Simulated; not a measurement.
## V_Sr-S_Cl in SrCl2 (Fm-3m), charge −1

One charge state (−1) of a complex in SrCl2 (Fm-3m), run in a cell of 54 host atoms with 1 site emptied and S put on another atom's site.

Program: an electronic-structure code. Level of theory: plane-wave PAW DFT, PBEsol; relaxation and single points of a defect supercell at fixed charge in a uniform background. Results are calculated unless marked as measured.

## Step 1: The starting structure

The cell holds 53 atoms: 17 Sr, 35 Cl and 1 S. Cell: a = 9.769 Å, b = 14.653 Å, c = 14.653 Å, α = 60.0°, β = 60.0°, γ = 60.0°. It derives from SrCl2 (space group Fm-3m). Nearest the centre at fractional (0.438, 0.292, 0.625): S5 at 1.50 Å, Cl36 at 2.86 Å, Cl42 at 2.86 Å, Cl18 at 2.86 Å, Cl8 at 3.76 Å, Sr34 at 3.76 Å, Cl32 at 3.76 Å, Sr40 at 3.76 Å. The cell carries charge −1.

Screening for the image-charge correction: ε∞ = 3.02, ε0 = 7.80, from a response run on this crystal (DFPT, PBEsol) at that run's own cell.

The cell's shortest repeat is 9.8 Å.

## Step 2: Relaxation, PBEsol

Each atom starts 0.05 Å or so off its site in a random direction: a symmetric start keeps its symmetry, and would miss off-centre moves and Jahn–Teller distortions. Forces are taken at one point at (¼, ¼, ¼). The cell holds 1 electron more than the neutral one, with a uniform background that keeps it neutral on the whole.

A first try with fixed occupations did not converge (80 cycles in all, 44 s). This run has a Fermi–Dirac width of 0.01 eV.

The input, qm1.relax_smeared/input.yaml:

```yaml
crystal:
  lattice:
    - [0.0, 6.90765922, 6.90765922]
    - [10.36148883, 0.0, 10.36148883]
    - [10.36148883, 10.36148883, 0.0]
  atoms:
    - { symbol: Sr, position: [0.0, 0.0, 0.0] }
    - { symbol: Cl, position: [0.375, 0.25, 0.25] }
    - { symbol: Cl, position: [0.125, 0.08333333, 0.08333333] }
    - { symbol: Sr, position: [0.0, 0.0, 0.33333333] }
    - { symbol: S, position: [0.375, 0.25, 0.58333333] }
    - { symbol: Cl, position: [0.125, 0.08333333, 0.41666667] }
    - { symbol: Sr, position: [0.0, 0.0, 0.66666667] }
    - { symbol: Cl, position: [0.375, 0.25, 0.91666667] }
    - { symbol: Cl, position: [0.125, 0.08333333, 0.75] }
    - { symbol: Sr, position: [0.0, 0.33333333, 0.0] }
    - { symbol: Cl, position: [0.375, 0.58333333, 0.25] }
    - { symbol: Cl, position: [0.125, 0.41666667, 0.08333333] }
    - { symbol: Sr, position: [0.0, 0.33333333, 0.33333333] }
    - { symbol: Cl, position: [0.375, 0.58333333, 0.58333333] }
    - { symbol: Cl, position: [0.125, 0.41666667, 0.41666667] }
    - { symbol: Sr, position: [0.0, 0.33333333, 0.66666667] }
    - { symbol: Cl, position: [0.375, 0.58333333, 0.91666667] }
    - { symbol: Cl, position: [0.125, 0.41666667, 0.75] }
    - { symbol: Sr, position: [0.0, 0.66666667, 0.0] }
    - { symbol: Cl, position: [0.375, 0.91666667, 0.25] }
    - { symbol: Cl, position: [0.125, 0.75, 0.08333333] }
    - { symbol: Sr, position: [0.0, 0.66666667, 0.33333333] }
    - { symbol: Cl, position: [0.375, 0.91666667, 0.58333333] }
    - { symbol: Cl, position: [0.125, 0.75, 0.41666667] }
    - { symbol: Sr, position: [0.0, 0.66666667, 0.66666667] }
    - { symbol: Cl, position: [0.375, 0.91666667, 0.91666667] }
    - { symbol: Cl, position: [0.125, 0.75, 0.75] }
    - { symbol: Sr, position: [0.5, 0.0, 0.0] }
    - { symbol: Cl, position: [0.875, 0.25, 0.25] }
    - { symbol: Cl, position: [0.625, 0.08333333, 0.08333333] }
    - { symbol: Sr, position: [0.5, 0.0, 0.33333333] }
    - { symbol: Cl, position: [0.875, 0.25, 0.58333333] }
    - { symbol: Cl, position: [0.625, 0.08333333, 0.41666667] }
    - { symbol: Sr, position: [0.5, 0.0, 0.66666667] }
    - { symbol: Cl, position: [0.875, 0.25, 0.91666667] }
    - { symbol: Cl, position: [0.625, 0.08333333, 0.75] }
    - { symbol: Sr, position: [0.5, 0.33333333, 0.0] }
    - { symbol: Cl, position: [0.875, 0.58333333, 0.25] }
    - { symbol: Cl, position: [0.625, 0.41666667, 0.08333333] }
    - { symbol: Sr, position: [0.5, 0.33333333, 0.33333333] }
    - { symbol: Cl, position: [0.875, 0.58333333, 0.58333333] }
    - { symbol: Cl, position: [0.625, 0.41666667, 0.41666667] }
    - { symbol: Cl, position: [0.875, 0.58333333, 0.91666667] }
    - { symbol: Cl, position: [0.625, 0.41666667, 0.75] }
    - { symbol: Sr, position: [0.5, 0.66666667, 0.0] }
    - { symbol: Cl, position: [0.875, 0.91666667, 0.25] }
    - { symbol: Cl, position: [0.625, 0.75, 0.08333333] }
    - { symbol: Sr, position: [0.5, 0.66666667, 0.33333333] }
    - { symbol: Cl, position: [0.875, 0.91666667, 0.58333333] }
    - { symbol: Cl, position: [0.625, 0.75, 0.41666667] }
    - { symbol: Sr, position: [0.5, 0.66666667, 0.66666667] }
    - { symbol: Cl, position: [0.875, 0.91666667, 0.91666667] }
    - { symbol: Cl, position: [0.625, 0.75, 0.75] }
  host:
    repeats: [2, 3, 3]
    atoms:
      - { symbol: Sr, position: [0.0, 0.0, 0.0] }
      - { symbol: Cl, position: [0.75, 0.75, 0.75] }
      - { symbol: Cl, position: [0.25, 0.25, 0.25] }
total_charge: -1
basis:
  ecutwfc: 420
  xc_grid: 2
hamiltonian:
  xc: pbesol
kpoints:
  mp_grid: { grid: [1, 1, 1], shift: [0.25, 0.25, 0.25] }
scf:
  occupations: { method: fermi_dirac, width: 0.01 }
  max_iter: 80
output:
  forces: true
  charged_corrections:
    epsilon: 3.02
    static_epsilon: 7.8
    defect_position: [0.4375, 0.291667, 0.625]
relax:
  f_tol: 0.02
  max_steps: 80
  random_displacement: { amplitude: 0.05, seed: 4151 }
checkpoint:
  write: "../qm1.relax_smeared.run"
  compress: false
  write_wavefunctions: true
  write_every: 100000
```

Command:

```console
> dft run input.yaml --threads 4 --pin off --max-ram 14131MiB --backend cpu --events-out ev --progress --plain --runs-dir out
```

Numbers of over 12 decimals in the logs are rounded to 6 here.

Output:

```text
[... repeated set-up lines and file paths are left out, and long positions are rounded to six places ...]
Engine: dft, x86_64-unknown-linux-gnu
Pseudopotentials: kind: paw
Pseudopotential: Sr, paw, valence charge 10, recommended cutoff 420 eV (normal), Sr.paw
Pseudopotential: Cl, paw, valence charge 7, recommended cutoff 420 eV (normal), Cl.paw
Pseudopotential: S, paw, valence charge 6, recommended cutoff 420 eV (normal), S.paw
Functional definition: PBEsol
  exchange = pbesol_x
  correlation = pbesol_c
Crystal: 53 atoms, lattice volume = 1483.219 Å³
Basis set: ecut = 420 eV, 29085 PW (Γ), exchange–correlation on 144×200×200 points (8 copies of the dense FFT grid, shifted against one another)
Bands: 264, of which v1, the nominal top of the filled ones, is band 211 counted from 1 (210 counted from 0)
Symmetry: 1 space group operations
k-points: 1
Non-local potential: Sr, projectors of the file, l = 0: 3, l = 1: 2, l = 2: 2
Non-local potential: Cl, projectors of the file, l = 0: 2, l = 1: 2, l = 2: 2
Non-local potential: S, projectors of the file, l = 0: 2, l = 1: 2, l = 2: 2
PAW form: soft (Blöchl's): semilocal exchange-correlation on the pseudo side does not see the compensation charge
PAW frozen core: Sr, regenerated for the run's functional, and the local potential with it (the file was generated under x = pbe(κ = 0.804, μ = 0.219515), c = pbe(β = 0.066725))
PAW frozen core: Cl, regenerated for the run's functional, and the local potential with it (the file was generated under x = pbe(κ = 0.804, μ = 0.219515), c = pbe(β = 0.066725))
PAW frozen core: S, regenerated for the run's functional, and the local potential with it (the file was generated under x = pbe(κ = 0.804, μ = 0.219515), c = pbe(β = 0.066725))
PAW one-centre angular grid: Sr, 110 points (default); XC on 64 Gauss nodes
PAW one-centre angular grid: Cl, 110 points (default); XC on 64 Gauss nodes
PAW one-centre angular grid: S, 110 points (default); XC on 64 Gauss nodes
Initial density: superposition of atomic densities (neutral atoms scaled as one to the charged cell's electrons: chi_scale 0, normalization atom), corrected by the library's trained network
Initial wavefunctions: pseudopotential atomic-orbital guess
Functional: x = pbesol(κ = 0.804, μ = 0.123457), c = pbesol(β = 0.046)
SCF iter   1: F=—  HF=-97500.337367 eV  |F-HF|=—  |Δ(HF+E_count)|=         —  Δρ=9.11e-3  dr2=2.53e0  ethr=1.77e-3  ⟨swp⟩=13.0  Hψ=1602  notcnv=0  defer=9
preconditioner: auto → Resta (q_TF=auto, 2.213 Å⁻¹)  ε∞=3.0  [insulator: Δε(μ)=0.146 eV  Ē_g=13.383 eV  σ=0.010 eV  W_gap=1.00  n_scr=280 (ndim 8)  ℏωp=19.0 eV  f_vac=0.094  D(μ)=0.28/eV (n_scr^D=0)  ε∞_Penn≈3.0]
SCF iter   2: F=—  HF=-97500.602926 eV  |F-HF|=—  |Δ(HF+E_count)|=   2.66e-1  Δρ=1.68e-2  dr2=1.43e1  ethr=5.99e-4  ⟨swp⟩=3.0  Hψ=431  notcnv=0  defer=42  recentre
SCF iter   3: F=—  HF=-97500.126081 eV  |F-HF|=—  |Δ(HF+E_count)|=   4.77e-1  Δρ=6.57e-3  dr2=1.55e0  ethr=5.99e-4  ⟨swp⟩=2.0  Hψ=413  notcnv=0  defer=34
SCF iter   4: F=—  HF=-97499.997426 eV  |F-HF|=—  |Δ(HF+E_count)|=   1.29e-1  Δρ=8.36e-3  dr2=1.46e0  ethr=3.68e-4  ⟨swp⟩=2.0  Hψ=332  notcnv=0  defer=40
SCF iter   5: F=—  HF=-97499.966515 eV  |F-HF|=—  |Δ(HF+E_count)|=   3.09e-2  Δρ=7.44e-3  dr2=1.07e0  ethr=3.46e-4  ⟨swp⟩=3.0  Hψ=306  notcnv=0  defer=44
SCF iter   6: F=—  HF=-97499.934155 eV  |F-HF|=—  |Δ(HF+E_count)|=   3.24e-2  Δρ=4.93e-3  dr2=6.03e-1  ethr=2.54e-4  ⟨swp⟩=1.0  Hψ=219  notcnv=0  defer=45
SCF iter   7: F=—  HF=-97499.888441 eV  |F-HF|=—  |Δ(HF+E_count)|=   4.57e-2  Δρ=2.54e-3  dr2=1.17e-1  ethr=1.43e-4  ⟨swp⟩=2.0  Hψ=226  notcnv=0  defer=45
SCF iter   8: F=—  HF=-97499.881692 eV  |F-HF|=—  |Δ(HF+E_count)|=   6.75e-3  Δρ=2.61e-3  dr2=1.40e-1  ethr=2.78e-5  ⟨swp⟩=2.0  Hψ=421  notcnv=0  defer=45
SCF iter   9: F=—  HF=-97499.896542 eV  |F-HF|=—  |Δ(HF+E_count)|=   1.49e-2  Δρ=3.82e-3  dr2=7.08e-1  ethr=2.78e-5  ⟨swp⟩=2.0  Hψ=335  notcnv=0  defer=45  recentre
SCF iter  10: F=—  HF=-97499.900954 eV  |F-HF|=—  |Δ(HF+E_count)|=   4.41e-3  Δρ=2.35e-3  dr2=2.95e-1  ethr=2.78e-5  ⟨swp⟩=3.0  Hψ=341  notcnv=0  defer=45
SCF iter  11: F=—  HF=-97499.885915 eV  |F-HF|=—  |Δ(HF+E_count)|=   1.50e-2  Δρ=1.99e-3  dr2=1.59e-1  ethr=2.78e-5  ⟨swp⟩=2.0  Hψ=311  notcnv=0  defer=45
SCF iter  12: F=—  HF=-97499.882845 eV  |F-HF|=—  |Δ(HF+E_count)|=   3.07e-3  Δρ=1.86e-3  dr2=1.07e-1  ethr=2.78e-5  ⟨swp⟩=2.0  Hψ=226  notcnv=0  defer=45
SCF iter  13: F=—  HF=-97499.877639 eV  |F-HF|=—  |Δ(HF+E_count)|=   5.21e-3  Δρ=9.32e-4  dr2=2.13e-2  ethr=2.52e-5  ⟨swp⟩=1.0  Hψ=219  notcnv=0  defer=45
SCF iter  14: F=—  HF=-97499.877437 eV  |F-HF|=—  |Δ(HF+E_count)|=   2.02e-4  Δρ=9.95e-4  dr2=1.71e-2  ethr=5.04e-6  ⟨swp⟩=3.0  Hψ=336  notcnv=0  defer=45
SCF iter  15: F=—  HF=-97499.876820 eV  |F-HF|=—  |Δ(HF+E_count)|=   6.17e-4  Δρ=2.55e-4  dr2=9.44e-4  ethr=4.05e-6  ⟨swp⟩=1.0  Hψ=219  notcnv=0  defer=45
SCF iter  16: F=—  HF=-97499.877164 eV  |F-HF|=—  |Δ(HF+E_count)|=   3.44e-4  Δρ=1.38e-4  dr2=3.81e-4  ethr=2.24e-7  ⟨swp⟩=1.0  Hψ=264  notcnv=0  defer=45
SCF iter  17: F=—  HF=-97499.877240 eV  |F-HF|=—  |Δ(HF+E_count)|=   7.60e-5  Δρ=1.01e-4  dr2=1.89e-4  ethr=9.03e-8  ⟨swp⟩=2.0  Hψ=313  notcnv=0  defer=45
SCF iter  18: F=—  HF=-97499.877252 eV  |F-HF|=—  |Δ(HF+E_count)|=   1.23e-5  Δρ=7.04e-5  dr2=9.96e-5  ethr=4.49e-8  ⟨swp⟩=1.0  Hψ=219  notcnv=0  defer=45
SCF iter  19: F=—  HF=-97499.877259 eV  |F-HF|=—  |Δ(HF+E_count)|=   7.30e-6  Δρ=3.26e-5  dr2=4.06e-5  ethr=2.36e-8  ⟨swp⟩=1.0  Hψ=219  notcnv=0  defer=45
SCF iter  20: F=—  HF=-97499.877268 eV  |F-HF|=—  |Δ(HF+E_count)|=   9.06e-6  Δρ=3.59e-5  dr2=3.96e-5  ethr=9.62e-9  ⟨swp⟩=1.0  Hψ=219  notcnv=0  defer=45
SCF iter  21: F=-97499.877268 eV  HF=-97499.877270 eV  |F-HF|=1.54e-6  |Δ(HF+E_count)|=   1.10e-6  Δρ=1.78e-5  dr2=7.52e-6  ethr=2.37e-9  ⟨swp⟩=2.0  Hψ=698  notcnv=0
SCF 1 converged in 21 iterations: F = -97499.877268 eV  dr2 = 7.52e-6
  greatest PAW one-centre occupation: 0.986 electrons in one spin orbital (limit 2), on the Sr atom at site 15 (counted from 0), in its partial waves of l = 0
relax step   1: F+E_penalty+E_count = -97499.87726801 eV  Δ(F+E_penalty+E_count) = +0.000e0 eV  max|allowed force component| = 6.352e-1 eV/Å  Δτ_max = 0.0000 Å  (21 SCF iters, dr2 threshold 1.00e-5 eV, accepted)
[... the SCF cycles and remarks between the steps are left out from here to the last step ...]
relax step   2: F+E_penalty+E_count = -97500.42792802 eV  Δ(F+E_penalty+E_count) = -5.507e-1 eV  max|allowed force component| = 2.708e-1 eV/Å  Δτ_max = 0.1435 Å  (38 SCF iters, dr2 threshold 2.52e-5 eV, accepted)
[...]
relax step   9: F+E_penalty+E_count = -97501.41391712 eV  Δ(F+E_penalty+E_count) = -4.779e-1 eV  max|allowed force component| = 1.258e0 eV/Å  Δτ_max = 0.1950 Å  (5 SCF iters, dr2 threshold 1.00e-4 eV, accepted)
relax step  10: F+E_penalty+E_count = -97501.69035161 eV  Δ(F+E_penalty+E_count) = -2.764e-1 eV  max|allowed force component| = 8.717e-1 eV/Å  Δτ_max = 0.1949 Å  (5 SCF iters, dr2 threshold 1.00e-4 eV, accepted)
relax step  11: F+E_penalty+E_count = -97501.79861301 eV  Δ(F+E_penalty+E_count) = -1.083e-1 eV  max|allowed force component| = 3.140e-1 eV/Å  Δτ_max = 0.0840 Å  (5 SCF iters, dr2 threshold 1.00e-4 eV, accepted)
relax step  12: F+E_penalty+E_count = -97501.84932003 eV  Δ(F+E_penalty+E_count) = -5.071e-2 eV  max|allowed force component| = 2.348e-1 eV/Å  Δτ_max = 0.2000 Å  (6 SCF iters, dr2 threshold 1.28e-5 eV, accepted)
relax step  13: F+E_penalty+E_count = -97501.86530892 eV  Δ(F+E_penalty+E_count) = -1.599e-2 eV  max|allowed force component| = 7.664e-2 eV/Å  Δτ_max = 0.0932 Å  (5 SCF iters, dr2 threshold 7.15e-6 eV, accepted)
relax step  14: F+E_penalty+E_count = -97501.87809637 eV  Δ(F+E_penalty+E_count) = -1.279e-2 eV  max|allowed force component| = 7.699e-2 eV/Å  Δτ_max = 0.2000 Å  (7 SCF iters, dr2 threshold 6.26e-7 eV, accepted)
relax step  15: F+E_penalty+E_count = -97501.89315174 eV  Δ(F+E_penalty+E_count) = -1.506e-2 eV  max|allowed force component| = 2.156e-1 eV/Å  Δτ_max = 0.1842 Å  (7 SCF iters, dr2 threshold 6.32e-7 eV, accepted)
relax step  16: F+E_penalty+E_count = -97501.91743313 eV  Δ(F+E_penalty+E_count) = -2.428e-2 eV  max|allowed force component| = 2.709e-1 eV/Å  Δτ_max = 0.1970 Å  (5 SCF iters, dr2 threshold 4.65e-5 eV, accepted)
relax step  17: F+E_penalty+E_count = -97501.94579456 eV  Δ(F+E_penalty+E_count) = -2.836e-2 eV  max|allowed force component| = 1.748e-1 eV/Å  Δτ_max = 0.1948 Å  (4 SCF iters, dr2 threshold 7.34e-5 eV, accepted)
relax step  18: F+E_penalty+E_count = -97501.96425274 eV  Δ(F+E_penalty+E_count) = -1.846e-2 eV  max|allowed force component| = 1.349e-1 eV/Å  Δτ_max = 0.1955 Å  (5 SCF iters, dr2 threshold 1.27e-5 eV, accepted)
relax step  19: F+E_penalty+E_count = -97501.96832598 eV  Δ(F+E_penalty+E_count) = -4.073e-3 eV  max|allowed force component| = 1.318e-1 eV/Å  Δτ_max = 0.2000 Å  (6 SCF iters, dr2 threshold 7.57e-6 eV, accepted)
relax step  20: F+E_penalty+E_count = -97501.97140876 eV  Δ(F+E_penalty+E_count) = -3.083e-3 eV  max|allowed force component| = 9.224e-2 eV/Å  Δτ_max = 0.0439 Å  (5 SCF iters, dr2 threshold 1.03e-5 eV, accepted)
relax step  21: F+E_penalty+E_count = -97501.97360828 eV  Δ(F+E_penalty+E_count) = -2.200e-3 eV  max|allowed force component| = 8.980e-3 eV/Å  Δτ_max = 0.0205 Å  (4 SCF iters, dr2 threshold 4.17e-6 eV, accepted)
iter 1 solved again at ethr=5.62e-10 eV; its pass at ethr=3.10e-3 eV (dr2=2.37e-6 eV) is discarded
SCF iter   1: F=—  HF=-97501.973595 eV  |F-HF|=—  |Δ(HF+E_count)|=         —  Δρ=1.05e-5  dr2=2.37e-6  ethr=5.62e-10  ⟨swp⟩=1.0  Hψ=734  notcnv=0  defer=47
SCF iter   2: F=—  HF=-97501.973608 eV  |F-HF|=—  |Δ(HF+E_count)|=   1.24e-5  Δρ=6.50e-6  dr2=9.36e-7  ethr=5.62e-10  ⟨swp⟩=2.0  Hψ=324  notcnv=0  defer=47
SCF iter   3: F=-97501.973609 eV  HF=-97501.973609 eV  |F-HF|=2.94e-8  |Δ(HF+E_count)|=   8.60e-7  Δρ=1.64e-6  dr2=8.06e-8  ethr=2.37e-11  ⟨swp⟩=3.0  Hψ=1074  notcnv=0
SCF 22 converged in 3 iterations: F = -97501.973609 eV  dr2 = 8.06e-8
relax step  22: F+E_penalty+E_count = -97501.97360875 eV  Δ(F+E_penalty+E_count) = -4.669e-7 eV  max|allowed force component| = 8.982e-3 eV/Å  Δτ_max = 0.0000 Å  (3 SCF iters, accepted)
NSCF: frozen V_eff on 1 k-points
the band table was solved once a step of the walk had ended and its energy, with any forces and stress, was formed, with the checks that follow a solve (1256 applications of the Hamiltonian). They found nothing against the state; [...]
SCF converged after 3 iterations
Free energy (F): -97501.973609 eV
Harris-Foulkes:  -97501.973609 eV  (|F-HF|=2.94e-8)
Internal energy: -97501.973609 eV  (E = F + TS)
E sigma→0 (E₀):  -97501.973609 eV
Fermi energy:    5.288324 eV
--- Per-component energies (eV) ---
  E_band       = -2556.293047
  E_kinetic    = 9939.448078
  E_local      = -21288.465604  (includes V_loc(G=0)·N_el)
  E_nonlocal   = 4500.401095
  E_hartree    = 6015.407605
  E_xc         = -6750.890104
  E_vxc        = -7117.234933  (∫ρ·V_xc dr)
  E_paw        = -68005.893807  (= ΣΔE_a)
  E_vpaw       = -621.259599  (= ΣTr[D̂ρ^β])
  E_aug_tail   = 0.003258  (compensation charges beyond the density's cutoff)
  E_ewald      = -21917.075108
  E_core_change = 5.090979  (= ΣΔE_core)
  E_smearing   = -0.000000  (= −TS)
  E_closure    = 0.000000  (closes the sum)
  E_deformation_potential = -11.518484  (in the stress; not in F)
  Σ components = -97501.973609   (vs F -97501.973609, Δ=0.00e0)
--- Forces (eV/Å), atoms counted from 1 ---
  atom   1  Sr    -0.00040313    -0.00802457     0.00609347
  atom   2  Cl     0.00434821     0.00434772    -0.00168093
  [... 2 atoms left out ...]
  atom   5  S     -0.00538616    -0.00084153     0.00322972
  [... 2 atoms left out ...]
  atom   8  Cl     0.00478786     0.00007151    -0.00022484
  [... 5 atoms left out ...]
  atom  14  Cl     0.00137197    -0.00084677     0.00365732
  [... 1 atom left out ...]
  atom  16  Sr     0.00657493    -0.00322142    -0.00690799
  [... 1 atom left out ...]
  atom  18  Cl     0.00129775    -0.00103115     0.00380013
  [... 13 atoms left out ...]
  atom  32  Cl    -0.00662203     0.00451248     0.00478245
  [... 1 atom left out ...]
  atom  34  Sr     0.00541049     0.00375020    -0.00034096
  [... 1 atom left out ...]
  atom  36  Cl    -0.00430041     0.00001979    -0.00499719
  [... 3 atoms left out ...]
  atom  40  Sr    -0.00083597    -0.00490146     0.00632267
  [... 1 atom left out ...]
  atom  42  Cl     0.00182835    -0.00147006     0.00140525
  [... 11 atoms left out ...]
  max |Σ_I F_I| component: 8.06e-5 eV/Å
--- Charged-cell corrections in eV (Makov–Payne, q = -1.000 e, ε = 7.800) ---
  F (periodic)     = -97501.973609  (uncorrected; the corrections below are reported, never added to it)
  E_corr1          = +0.226979  (monopole, q²α_M/2εL)
  F Makov-Payne    = -97501.746629  (F + E_corr1; no measured alignment; for a localised charge, not one spread in a band: unchecked)
  no potential alignment in this run, which stands beside a crystal: run the host's input off dft write-host-input, and read the two finished runs by dft place-levels (neither reads a slab, a wire or a sheet, whose cell leaves a vacuum)
--- Band table (eV) ---
  k-point 0: bands = ["-29.8151", "-29.7817", "-29.7582", "-29.7303", [... 256 left out ...] "10.3083", "10.3396", "10.4143", "10.4294"]
--- Relaxed structure (22 steps of the walk, 22 accepted, 0 SCFs on fresh bases) ---
  F+E_penalty+E_count = -97501.97360875 eV   max|allowed force component| = 8.982e-3 eV/Å
  atoms:
    - { symbol: Sr, position: [-0.003695, 0.002372, -0.000862] }
    - { symbol: Cl, position: [0.362240, 0.264148, 0.247686] }
    [... 2 atoms left out ...]
    - { symbol: S, position: [0.375930, 0.255205, 0.578968] }
    [... 2 atoms left out ...]
    - { symbol: Cl, position: [0.367229, 0.249788, 0.927427] }
    [... 5 atoms left out ...]
    - { symbol: Cl, position: [0.368607, 0.595466, 0.579914] }
    [... 1 atom left out ...]
    - { symbol: Sr, position: [-0.022596, 0.332223, 0.688203] }
    [... 1 atom left out ...]
    - { symbol: Cl, position: [0.094723, 0.426469, 0.755538] }
    [... 13 atoms left out ...]
    - { symbol: Cl, position: [0.883061, 0.263308, 0.570003] }
    [... 1 atom left out ...]
    - { symbol: Sr, position: [0.502580, 0.001958, 0.665800] }
    [... 1 atom left out ...]
    - { symbol: Cl, position: [0.620390, 0.085285, 0.746314] }
    [... 3 atoms left out ...]
    - { symbol: Sr, position: [0.530032, 0.330095, 0.323250] }
    [... 1 atom left out ...]
    - { symbol: Cl, position: [0.636171, 0.430166, 0.387572] }
    [... 11 atoms left out ...]
```

It took 3.8 min on 4 threads of Intel Xeon Platinum 8488C (Sapphire Rapids), shared host; peak memory 2.5 GiB.

(Continued in part 2 of 2.)

[Logs are printed without paths, hosts, clocks, repeated set-up lines and the standing remarks that a program may print on its own settings, such as how far it seeks lower states.]

[Hosts, paths, dates, database ids (printed as entryN), source tags and the programs' standing remarks are cut or masked in the printed files.]

[A defect's name tells the site on which it was built; relaxed atoms can leave that site.]

[For some hosts the program warned that the k-mesh of the response run may be too coarse for force constants and the static dielectric constant; such warnings are not shown here.]
